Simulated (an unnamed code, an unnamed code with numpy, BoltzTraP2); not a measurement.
# NaHO: band edges, effective masses and transport, part 3 of 4

How do electrons and holes move in NaHO? Find the band edges, their curvature and the transport coefficients against doping.

unnamed code; DFT PBEsol, scalar-relativistic, plane waves, PAW.

So far, gap on the ground-state mesh (eV): step 2 (a first look on a coarse mesh) 3.20; step 3 (relaxation) 3.40; step 4 (tight relaxation) 3.40; step 6 (effective masses) 3.40.

### Step 7. Boltzmann transport at constant relaxation time

Boltzmann transport with one relaxation time: doping only moves the chemical potential, and τ drops out of the Seebeck and Hall coefficients.

This step: DFT PBEsol, scalar-relativistic, plane waves, PAW (unnamed code with numpy post-processing).

Numbers from this step:

```yaml
hole_density_of_states_mass_at_300_k: 8.16 m_e, all valleys
electron_density_of_states_mass_at_300_k: 0.436 m_e, all valleys; rough where light
gap_used: 3.402 eV
```

Rigid bands, constant relaxation time; rows that the mesh does not resolve are left out; y agrees with x. Transport, by row, the first 40 of 47 rows:

```
T (K)  doping (cm^-3, + holes)  mu - E_VBM (eV)  S x (uV/K)  S z (uV/K)  sigma/tau x (1/(Ω m s))  sigma/tau z (1/(Ω m s))  kappa_e/tau x (W/(m K s))  kappa_e/tau z (W/(m K s))  S² sigma/tau x (W/(m K² s))  S² sigma/tau z (W/(m K² s))  R_H, B along z (cm³/C)  Lorenz number (1e-8 V²/K²)  conductivity mass (m_e)  minority/majority carriers  mean S with tau ~ 1/DOS (uV/K)
  300                 -1.00e21            4.127         -14       -14.7                  4.96e19                  4.78e19                    3.63e14                    3.44e14                       9.68e9                      1.04e10                -0.00624                        2.42                    0.575                    2.80e-70                            -6.1
  300                 -3.00e20            3.752       -30.7       -32.3                  1.74e19                  1.58e19                    1.26e14                    1.14e14                      1.64e10                      1.64e10                 -0.0208                         2.4                    0.501                    1.80e-63                           -17.4
  300                 -1.00e20            3.574       -60.1       -61.3                  6.28e18                  5.53e18                    4.30e13                    3.80e13                      2.27e10                      2.08e10                 -0.0624                        2.28                    0.467                    5.40e-60                           -39.8
  300                 -1.00e19            3.423      -196.8        -198                  6.64e17                  5.72e17                    3.87e12                    3.38e12                      2.57e10                      2.24e10                  -0.623                        1.95                    0.445                    1.80e-56                          -156.4
  300                 -3.00e18            3.383      -293.6      -294.1                  2.00e17                  1.73e17                    1.12e12                    9.86e11                      1.73e10                      1.49e10                   -2.08                        1.88                    0.442                    2.80e-55                          -248.5
  300                 -1.00e18            3.353      -386.3      -386.4                  6.69e16                  5.77e16                    3.70e11                    3.26e11                       9.98e9                       8.62e9                   -6.23                        1.86                    0.441                    2.80e-54                          -339.2
  300                 -1.00e17            3.292      -583.7      -583.8                  6.69e15                  5.78e15                    3.68e10                    3.24e10                       2.28e9                       1.97e9                   -62.3                        1.84                    0.441                    2.90e-52                          -535.8
  300                  1.00e17           0.2242       962.8       967.5                  1.13e15                  6.79e14                     6.15e9                     3.95e9                       1.05e9                       6.35e8                    75.7                        1.85                     2.88                    2.90e-52                           907.5
  300                  1.00e18           0.1647       764.4       769.1                  1.13e16                  6.79e15                    6.15e10                    3.95e10                       6.59e9                       4.01e9                    7.57                        1.85                     2.88                    2.90e-54                           709.1
  300                  3.00e18           0.1363       669.8       674.5                  3.38e16                  2.04e16                    1.85e11                    1.18e11                      1.52e10                       9.26e9                    2.52                        1.85                     2.88                    3.30e-55                           614.5
  300                  1.00e19            0.105       566.1       570.9                  1.13e17                  6.78e16                    6.15e11                    3.95e11                      3.61e10                      2.21e10                   0.756                        1.85                     2.88                    2.90e-56                           510.9
  300                  3.00e19           0.0764       471.8       476.6                  3.38e17                  2.03e17                    1.85e12                    1.19e12                      7.53e10                      4.62e10                   0.252                        1.85                     2.88                    3.20e-57                           416.6
  300                  1.00e20           0.0442       369.1       374.2                  1.12e18                  6.76e17                    6.17e12                    3.96e12                      1.53e11                      9.47e10                  0.0751                        1.86                     2.89                    2.80e-58                           314.4
  300                  3.00e20            0.013       277.6       283.2                  3.34e18                  2.02e18                    1.86e13                    1.19e13                      2.58e11                      1.62e11                  0.0247                        1.88                     2.91                    2.80e-59                           224.1
  300                  1.00e21          -0.0275         184       190.6                  1.09e19                  6.62e18                    6.22e13                    3.98e13                      3.68e11                      2.40e11                 0.00714                        1.93                     2.98                    1.70e-60                           134.7
  600                 -1.00e21            4.123       -28.7       -30.8                  4.94e19                  4.75e19                    7.11e14                    6.85e14                      4.07e10                      4.50e10                -0.00624                         2.4                    0.578                    4.30e-35                           -12.7
  600                 -3.00e20            3.745       -59.8         -62                  1.73e19                  1.57e19                    2.37e14                    2.16e14                      6.18e10                      6.03e10                 -0.0208                        2.29                    0.505                    2.10e-31                           -35.4
  600                 -1.00e20            3.561      -111.8      -113.9                  6.17e18                  5.47e18                    7.76e13                    6.95e13                      7.72e10                      7.09e10                 -0.0625                         2.1                    0.475                    2.20e-29                           -78.6
  600                 -3.00e19            3.446        -194      -196.1                  1.91e18                  1.67e18                    2.22e13                    1.97e13                      7.19e10                      6.43e10                  -0.208                        1.94                    0.462                    6.90e-28                          -152.4
  600                 -1.00e19            3.373      -281.4      -283.4                  6.43e17                  5.61e17                    7.22e12                    6.40e12                      5.09e10                      4.51e10                  -0.625                        1.88                    0.457                    8.50e-27                          -236.1
  600                 -3.00e18            3.304      -382.4      -384.4                  1.94e17                  1.69e17                    2.14e12                    1.90e12                      2.83e10                      2.50e10                   -2.08                        1.85                    0.456                    1.10e-25                          -335.6
  600                 -1.00e18            3.246      -476.3      -478.2                  6.47e16                  5.63e16                    7.12e11                    6.31e11                      1.47e10                      1.29e10                   -6.25                        1.84                    0.455                    9.90e-25                            -429
  600                 -1.00e17            3.126      -674.4      -676.3                  6.47e15                  5.64e15                    7.11e10                    6.30e10                       2.94e9                       2.58e9                   -62.5                        1.84                    0.455                    1.00e-22                          -626.9
  600                  1.00e17           0.5072        1050        1058                  9.91e14                  6.31e14                     9.02e9                     6.13e9                       1.09e9                       7.07e8                    68.8                        1.54                     3.23                    1.00e-22                            1005
  600                  1.00e18           0.3881       851.2         860                  9.91e15                  6.31e15                    9.02e10                    6.13e10                       7.18e9                       4.67e9                    6.88                        1.54                     3.23                    1.00e-24                           806.2
  600                  3.00e18           0.3313       756.6       765.3                  2.97e16                  1.89e16                    2.71e11                    1.84e11                      1.70e10                      1.11e10                    2.29                        1.54                     3.23                    1.10e-25                           711.6
  600                  1.00e19            0.269       652.8       661.6                  9.91e16                  6.31e16                    9.02e11                    6.13e11                      4.22e10                      2.76e10                   0.688                        1.54                     3.24                    1.00e-26                           607.9
  600                  3.00e19            0.212       558.2         567                  2.97e17                  1.89e17                    2.70e12                    1.84e12                      9.26e10                      6.09e10                   0.229                        1.54                     3.24                    1.10e-27                           513.4
  600                  1.00e20           0.1491       454.8       463.5                  9.89e17                  6.30e17                    9.01e12                    6.13e12                      2.05e11                      1.35e11                  0.0686                        1.54                     3.24                    9.90e-29                           410.3
  600                  3.00e20           0.0905       360.9       369.7                  2.95e18                  1.89e18                    2.70e13                    1.84e13                      3.85e11                      2.58e11                  0.0228                        1.55                     3.26                    1.10e-29                           317.4
  600                  1.00e21            0.022       259.9       268.6                  9.68e18                  6.23e18                    8.95e13                    6.10e13                      6.54e11                      4.50e11                 0.00672                        1.56                      3.3                    8.40e-31                           219.5
  900                 -1.00e21            4.117       -42.9         -46                  4.91e19                  4.73e19                    1.04e15                    1.00e15                      9.06e10                      1.00e11                -0.00625                        2.35                    0.581                    3.10e-23                           -19.8
  900                 -3.00e20            3.733         -87       -90.2                  1.70e19                  1.56e19                    3.32e14                    3.08e14                      1.29e11                      1.26e11                 -0.0209                        2.18                    0.511                    1.40e-20                           -54.4
  900                 -1.00e20            3.538      -152.3      -155.2                  6.03e18                  5.39e18                    1.08e14                    9.85e13                      1.40e11                      1.30e11                 -0.0626                           2                    0.484                    5.30e-19                          -112.1
  900                 -3.00e19            3.401      -242.8      -245.7                  1.86e18                  1.64e18                    3.15e13                    2.85e13                      1.10e11                      9.92e10                  -0.209                        1.89                    0.473                    1.00e-17                          -197.6
  900                 -1.00e19            3.303      -333.3      -336.1                  6.24e17                  5.51e17                    1.04e13                    9.35e12                      6.94e10                      6.22e10                  -0.626                        1.86                     0.47                    1.10e-16                          -286.1
  900                 -3.00e18            3.205      -435.6      -438.4                  1.88e17                  1.66e17                    3.09e12                    2.79e12                      3.56e10                      3.18e10                   -2.09                        1.84                    0.469                    1.30e-15                          -387.5
  900                 -1.00e18            3.118      -529.8      -532.6                  6.27e16                  5.52e16                    1.03e12                    9.28e11                      1.76e10                      1.57e10                   -6.26                        1.84                    0.468                    1.20e-14                          -481.5
  900                 -1.00e17            2.939        -728      -730.8                  6.27e15                  5.52e15                    1.03e11                    9.28e10                       3.32e9                       2.95e9                   -62.6                        1.84                    0.468                    1.20e-12                          -679.7
  900                  1.00e17           0.8106        1091        1101                  8.82e14                  5.87e14                    1.04e10                     7.48e9                       1.05e9                       7.12e8                    68.5                        1.34                     3.59                    1.20e-12                            1057
```

Mean of the diagonal. Seebeck coefficient against p-type doping:

```
p-type doping (cm^-3)  300 K (μV/K)  600 K (μV/K)  900 K (μV/K)
               1.0e17           964          1052          1094
               1.0e18           766           854           896
               3.0e18           671           760           801
               1.0e19           568           656           698
               3.0e19           473           561           603
               1.0e20           371           458           499
               3.0e20           279           364           405
               1.0e21           186           263           302
```

Density of states against energy, zero at the valence-band maximum; read off at these points:

energy (eV), density of states (states/eV/cell) and a bar:
```
     -1.4       2.17 ###############
     -1.2       2.34 #################
     -1.0       2.37 #################
     -0.8       3.18 #######################
     -0.6       4.22 ##############################
     -0.4       3.12 ######################
     -0.2       2.52 ##################
      0.0       0.30 ##
      0.2       0.00 
      0.4       0.00 
      0.6       0.00 
      0.8       0.00 
      1.0       0.00 
      1.2       0.00 
      1.4       0.00 
      1.6       0.00 
      1.8       0.00 
      2.0       0.00 
      2.2       0.00 
      2.4       0.00 
      2.6       0.00 
      2.8       0.00 
      3.0       0.00 
      3.2       0.00 
      3.4       0.00 
      3.6       0.03 
      3.8       0.04 
      4.0       0.06 
      4.2       0.08 #
      4.4       0.09 #
      4.6       0.11 #
      4.8       0.13 #
```

Settings: bands on 15×15×15 points, 1971 star functions (5 a point), sums on 81×81×81; no shift of the gap.

The thermal density-of-states mass of electrons, 0.44 mₑ, agrees with 0.43 mₑ from the curvature and the valley count.

Measured cost of this study's runs, whether or not they are used above (unnamed code, PBEsol, NaHO, 3 atoms, cutoff 420 eV), all on 2 threads of Arm Neoverse V1, shared host:

| run | k-mesh | dense mesh | runs | wall time |
| --- | --- | --- | --- | --- |
| SCF | 6×6×6 | – | 1 | 0.83 s |
| cell relaxation | 9×9×9 | – | 2 | 8.8 to 21 s each |
| SCF, dense-mesh levels and bands, from a saved state | 9×9×9 | 15×15×15 | 1 | 7.8 s |
| SCF and states at listed k-points, from a saved state | 9×9×9 | – | 1 | 3.6 s |

[end of part 3 of 4]

[Launcher and loader lines and one remark on files are left out of these logs.]

[Logs are printed without paths, hosts, clocks, repeated set-up lines and the standing remarks that a program may print on its own settings, such as how far it seeks lower states.]

[Hosts, paths, dates, database ids (printed as entryN), source tags and the programs' standing remarks are cut or masked in the printed files.]
